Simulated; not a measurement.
# One crystal, many levels of theory: ZnPS3 (C2/m), part 2 of 2

What gap does each level of theory give for ZnPS3 (C2/m), and in what time?

Density functionals, hybrids and G0W0, plane waves, PAW. Known limits of the many-body steps: finite bands, screening cutoff and k mesh; no spin-orbit coupling in G0W0; d shells not analysed.

So far. Step 5 (PBE0 on the 4×4×2 mesh): Over mesh and listed points the gap is 4.053 eV, from k = (0.333, 0.333, -0.500) to k = Γ. The least direct gap found is 4.137 eV, at k = (0.333, 0.333, -0.500). On the 4×4×2 mesh alone the same run gives 4.237 eV, so that mesh misses an edge of PBE0: 4.237 − 4.053 = +0.184 eV. PBE0 against HSE06: 4.053 − 3.366 = +0.687 eV, with the same mesh, files and cutoff, and both edges at the same k points.

In doubt: masses and optical values from hybrid runs of this build are listed as unsure (step 7), which bears on the screening that GW takes from such a start.

### Step 7. G0W0@HSE06, 4×4×2 mesh, 362 empty bands, screening to 90 eV

This step: G0W0 on HSE06, plane waves, PAW.

Contents of input.yaml:

```yaml
crystal:
  lattice:
    - [2.9241439516, -5.0686337764, 0.0002131003]
    - [2.9241439516, 5.0686337764, 0.0002131003]
    - [-1.9314010456, 0.0, 6.30138264]
  atoms:
    - { symbol: Zn, position: [0.6674819479, 0.3325180521, 0.0] }
    - { symbol: Zn, position: [0.3325180521, 0.6674819479, 0.0] }
    - { symbol: P, position: [0.9420357264, 0.9420357264, 0.8265338672] }
    - { symbol: P, position: [0.0579642736, 0.0579642736, 0.1734661328] }
    - { symbol: S, position: [0.5801548021, 0.9164201668, 0.7487598531] }
    - { symbol: S, position: [0.0835798332, 0.4198451979, 0.2512401469] }
    - { symbol: S, position: [0.7465943414, 0.7465943414, 0.2505942246] }
    - { symbol: S, position: [0.2534056586, 0.2534056586, 0.7494057754] }
    - { symbol: S, position: [0.4198451979, 0.0835798332, 0.2512401469] }
    - { symbol: S, position: [0.9164201668, 0.5801548021, 0.7487598531] }
kpoints:
  mp_grid: { grid: [4, 4, 2] }
hamiltonian:
  xc: hse06
scf:
  occupations: { method: fixed }
gw:
  n_empty_bands: 362
  ecut_chi: 90
  qp_bands: [v3, c3]
  qp_kpoints: band_edges
  screening: { model: contour_deformation }
```

Command:

```console
> dft run input.yaml --threads 8 --pin off --max-ram 55296MiB --backend cuda --events-out ev --progress --plain --runs-dir out --devices 1 --max-vram 24GiB
```

Numbers of over 12 decimals in the logs are rounded to 6 here.

Output:

```text
GPUs: using 1 of 1 available (devices: 1).
[...]
GPU FFT provider: cuFFT
GPU libraries: cuBLAS 13.8.2, cuFFT 12.4.0, cuSOLVER 12.3.4
Crystal: 10 atoms, lattice volume = 186.795 Å³
Basis set: ecut = 420 eV, 3641 PW (Γ)
Bands: 45, of which v1, the nominal top of the filled ones, is band 35 counted from 1 (34 counted from 0)
Symmetry: 4 space group operations
[...]
k-points: 14 of 32
[...]
1    33      4.8248   -18.6591     2.1509   -16.3981  0.7893     4.7146     4.7147  root
     1    34      5.3980   -20.0331     2.0979   -17.8170  0.7936     5.2797     5.2798  root
[...]
13    35      5.3073   -19.8506     2.2741   -17.4353  0.7895     5.1660     5.1662  root
    13    36      9.7871    -9.0555    -3.8640   -13.3094  0.8125    10.1784    10.1771  root
    13    37      9.9452    -9.2593    -3.9374   -13.6013  0.8043    10.3513    10.3498  root
    13    38     10.3208    -9.7571    -4.1082   -14.3107  0.8005    10.7681    10.7662  root
[key lines of the parts left out:]
Free energy (F): -13570.051526 eV
Fermi energy:    5.676134 eV
```

Wall time 33 s (1 × NVIDIA H100 80GB HBM3 with 8 threads of AMD EPYC 7R13 (Zen 3), shared host); peak memory 2.3 GiB.

This step gave:

| Item | Value |
| --- | --- |
| bands summed | 397 |
| RPA ε∞ on this mesh (eigenvalues) | 4.015, 5.890, 5.898 |
| plane waves in the screening matrix | 365 |
| G0W0 gap over the corrected points | 4.039 eV |
| k of the valence top | -0.5, -0.5, 0 |
| k of the conduction bottom | 0, 0, 0 |
| starting gap on the mesh | 3.541 eV |
| Z at the valence top | 0.7915 |
| Z at the conduction bottom | 0.8132 |
| least direct G0W0 gap over the corrected points | 4.188 eV |

Over 13 of 14 irreducible mesh points the G0W0 gap is 4.039 eV, from k = (-0.500, -0.500, 0.000) to k = Γ. The HSE06 gap of this run on the mesh is 3.541 eV. The two states that bound the G0W0 gap lie that far apart at the start, so the correction of the gap is 4.039 − 3.541 = +0.498 eV. G0W0@HSE06 against G0W0@LDA with 397 bands (a further run, in the table below): 4.039 − 3.429 = +0.610 eV, with the same mesh, files and cutoffs, and both edges at the same k points.

### Step 8. G0W0@r2SCAN, 4×4×2 mesh, 362 empty bands, screening to 90 eV

This step: G0W0 on r2SCAN, plane waves, PAW.

input.yaml: that of step 7 with these lines changed.

```diff
@@ -19,3 +19,3 @@
 hamiltonian:
-  xc: hse06
+  xc: r2scan
 scf:
```

Output:

```text
GPUs: using 1 of 1 available (devices: 1).
[...]
GPU FFT provider: cuFFT
GPU libraries: cuBLAS 13.8.2, cuFFT 12.4.0, cuSOLVER 12.3.4
Crystal: 10 atoms, lattice volume = 186.795 Å³
Basis set: ecut = 500 eV, 4747 PW (Γ), exchange–correlation on 180×180×200 points (64 copies of the dense FFT grid, shifted against one another)
Bands: 45, of which v1, the nominal top of the filled ones, is band 35 counted from 1 (34 counted from 0)
[...]
1    34      5.8214   -20.6543     2.3232   -17.9343  0.7761     5.4229     5.4246  root
[...]
13    35      5.7684   -20.4941     2.5141   -17.5385  0.7717     5.3245     5.3268  root
    13    36      9.5061    -9.3517    -3.9339   -13.8456  0.7970    10.0693    10.0661  root
    13    37      9.6384    -9.5539    -4.0420   -14.2113  0.7869    10.2583    10.2539  root
    13    38      9.9652    -9.9985    -4.1987   -14.8558  0.7834    10.6293    10.6238  root
[key lines of the parts left out:]
SCF converged after 8 iterations
Free energy (F): -13609.596120 eV
Fermi energy:    6.114002 eV
```

The job ended after 10 s (1 × NVIDIA H100 80GB HBM3 with 8 threads; peak memory 2.3 GiB; 30 s of CPU time).

This step gave:

```yaml
bands_summed: 397
rpa_eps_infinity_on_this_mesh_eigenvalues: 4.354, 6.769, 6.780
plane_waves_in_the_screening_matrix: 365
g0w0_gap_over_the_corrected_points: 3.787 eV
k_of_the_valence_top: -0.5, -0.5, 0
k_of_the_conduction_bottom: 0, 0, 0
starting_gap_on_the_mesh: 2.875 eV
z_at_the_valence_top: 0.7742
z_at_the_conduction_bottom: 0.7977
least_direct_g0w0_gap_over_the_corrected_points: 3.936 eV
```

Over 13 of 14 irreducible mesh points the G0W0 gap is 3.787 eV, from k = (-0.500, -0.500, 0.000) to k = Γ. The r2SCAN gap of this run on the mesh is 2.875 eV. The two states that bound the G0W0 gap lie that far apart at the start, so the correction of the gap is 3.787 − 2.875 = +0.912 eV. G0W0@r2SCAN against G0W0@HSE06 with 397 bands: 3.787 − 4.039 = −0.252 eV. The runs also differ in plane-wave cutoff (420 eV and 500 eV), so how much of this comes from the start alone is not known.

### Step 9. Gap and time by level

Each gap is the least one over the points named; times are wall times on shared hosts, not benchmarks. A G0W0 time includes the run's own self-consistent start. Runs with listed points see these and the mesh alone, so an edge that moves elsewhere is missed. Rows marked * are further runs, not shown as steps, whose inputs differ from the G0W0 step on the same start in the columns given; solver thresholds can differ too.

```csv
level,mesh,"files, cutoff","bands summed, screening",points,gap (eV),valence top,conduction bottom,least direct gap (eV),time
LDA,6×6×4,"soft_2 PAW, 420 eV",-,mesh and path,1.981,"(0.333, 0.333, -0.500)",Γ,2.223,2.4 s
r2SCAN,6×6×4,"soft_2 PAW, 500 eV",-,mesh and listed points,2.705,"(0.333, 0.333, -0.500)",Γ,2.737,2.8 s
HSE06,4×4×2,"soft_2 PAW, 420 eV",-,mesh and listed points,3.366,"(0.333, 0.333, -0.500)",Γ,3.426,9.5 s
PBE0,4×4×2,"soft_2 PAW, 420 eV",-,mesh and listed points,4.053,"(0.333, 0.333, -0.500)",Γ,4.137,8.9 s
G0W0@LDA*,4×4×2,"soft_2 PAW, 420 eV","163, 45 eV",13 of 14 irreducible mesh points,3.501,"(-0.500, -0.500, 0.000)",Γ,3.687,5.2 s
G0W0@LDA*,4×4×2,"soft_2 PAW, 420 eV","397, 90 eV",13 of 14 irreducible mesh points,3.429,"(-0.500, -0.500, 0.000)",Γ,3.613,8.1 s
G0W0@LDA,4×4×2,"soft_2 PAW, 420 eV","814, 150 eV",13 of 14 irreducible mesh points,3.405,"(-0.500, -0.500, 0.000)",Γ,3.622,19 s
G0W0@LDA*,2×2×2,"soft_2 PAW, 420 eV","397, 90 eV",all 6 irreducible mesh points,3.410,"(-0.500, -0.500, 0.000)",Γ,3.586,3.6 s
G0W0@HSE06,4×4×2,"soft_2 PAW, 420 eV","397, 90 eV",13 of 14 irreducible mesh points,4.039,"(-0.500, -0.500, 0.000)",Γ,4.188,33 s
G0W0@r2SCAN,4×4×2,"soft_2 PAW, 500 eV","397, 90 eV",13 of 14 irreducible mesh points,3.787,"(-0.500, -0.500, 0.000)",Γ,3.936,10 s
```

### Step 10. Outcome

```
LDA, over mesh and path                                            : 1.981 eV
r2SCAN, over mesh and listed points                                : 2.705 eV
HSE06, over mesh and listed points                                 : 3.366 eV
PBE0, over mesh and listed points                                  : 4.053 eV
G0W0@LDA (814 bands, 4×4×2), over 13 of 14 irreducible mesh points : 3.405 eV
G0W0@HSE06, over 13 of 14 irreducible mesh points                  : 4.039 eV
G0W0@r2SCAN, over 13 of 14 irreducible mesh points                 : 3.787 eV
known limits                                                       : finite bands, screening cutoff and k mesh; no spin-orbit coupling in G0W0; d shells not analysed
```

In words: The rows run from 1.981 eV (LDA) to 4.053 eV (PBE0). They differ in mesh, plane-wave cutoff, bands and screening cutoff of G0W0 and the points over which the gap was sought as well as in level, so only pairs that share these are like for like. PBE0 against HSE06: 4.053 − 3.366 = +0.687 eV, with the same mesh, files and cutoff, and both edges at the same k points. G0W0@HSE06 against G0W0@LDA with 397 bands: 4.039 − 3.429 = +0.610 eV, with the same mesh, files and cutoffs, and both edges at the same k points. G0W0@LDA (814 bands, 4×4×2) moves the gap of its own start on the mesh by 3.405 − 2.146 = +1.259 eV, between the same two levels. Over mesh and path, LDA puts the valence top at k = (0.333, 0.333, -0.500), where no G0W0 correction was computed. The G0W0 gap over the whole zone is therefore not known from this run; at its settings it can only be equal to or under the 3.405 eV found, and no correction is carried over from another point. For the start itself the gap is 1.981 eV over mesh and path and 2.146 eV on the mesh of the G0W0 run, in runs that differ in mesh (6×6×4 and 4×4×2). G0W0@HSE06 moves the gap of its own start on the mesh by 4.039 − 3.541 = +0.498 eV, between the same two levels. Over mesh and listed points, HSE06 puts the valence top at k = (0.333, 0.333, -0.500), where no G0W0 correction was computed. The G0W0 gap over the whole zone is therefore not known from this run; at its settings it can only be equal to or under the 4.039 eV found, and no correction is carried over from another point. For the start itself the gap is 3.366 eV over mesh and listed points and 3.541 eV on the mesh of the G0W0 run. G0W0@r2SCAN moves the gap of its own start on the mesh by 3.787 − 2.875 = +0.912 eV, between the same two levels. Over mesh and listed points, r2SCAN puts the valence top at k = (0.333, 0.333, -0.500), where no G0W0 correction was computed. The G0W0 gap over the whole zone is therefore not known from this run; at its settings it can only be equal to or under the 3.787 eV found, and no correction is carried over from another point. For the start itself the gap is 2.705 eV over mesh and listed points and 2.875 eV on the mesh of the G0W0 run, in runs that differ in mesh (6×6×4 and 4×4×2). For G0W0@LDA: from 163 bands and 45 eV to 814 bands and 150 eV the gap moves by 3.405 − 3.501 = −0.096 eV (rung by rung 3.501, 3.429, 3.405 eV); bands and screening cutoff rise together, so their parts are not told apart. A line in one over the bands through the two highest rungs gives 3.405 + (3.405 − 3.429) × 397 / (814 − 397) = 3.382 eV, and through the pair below 3.429 + (3.429 − 3.501) × 163 / (397 − 163) = 3.379 eV. The two agree within 0.03 eV and the same two states bound the gap in each rung, so 3.382 eV is taken as an estimate of the limit on this mesh. The other G0W0 rows are shown at one basis each (397 bands), so their distance from the limit is not known here. With the 2×2×2 mesh in place of the 4×4×2 mesh and all else as in the G0W0@LDA row with 397 bands, the gap differs by 3.410 − 3.429 = −0.019 eV, and that of the start by 2.131 − 2.146 = −0.015 eV. The G0W0 runs are scalar-relativistic. One-shot GW is known to converge slowly in bands for compounds with shallow d shells. The cell holds Zn; the filling of the d shell and its place against the gap were not analysed here. G0W0@LDA runs of this series with other atomic data on the same mesh, not shown as steps, give 3.416 eV (hard PAW, 660 eV, 405 bands, screening to 90 eV; the table's row with the same empty bands and screening cutoff has 3.429 eV); where bands and cutoffs differ too, the part of the files is not isolated.

[Paths, hosts, dates, memory and timing lines, banners, echoed tables and standing remarks are left out of the program output.]

[Logs are printed without paths, hosts, clocks, repeated set-up lines and the standing remarks that a program may print on its own settings, such as how far it seeks lower states.]

[Runs of the session that timed out or met a known fault of the program may be left out.]

[Cells called generated may have been cut or substituted from an entry of the Crystallography Open Database or the Materials Project.]

[Hosts, paths, dates, database ids (printed as entryN), source tags and the programs' standing remarks are cut or masked in the printed files.]

[Where an RPA ε∞ is given, it is that of the G0W0 mesh and is not shown converged in it. Names of k-points follow the symmetry that the program found, which can be lower than the space group named. Band edges on a path are those of the sampled points; other points can move an edge, and change direct to indirect where valleys lie close.]

[Hybrid gaps are those of their k-mesh and are not shown converged in it.]
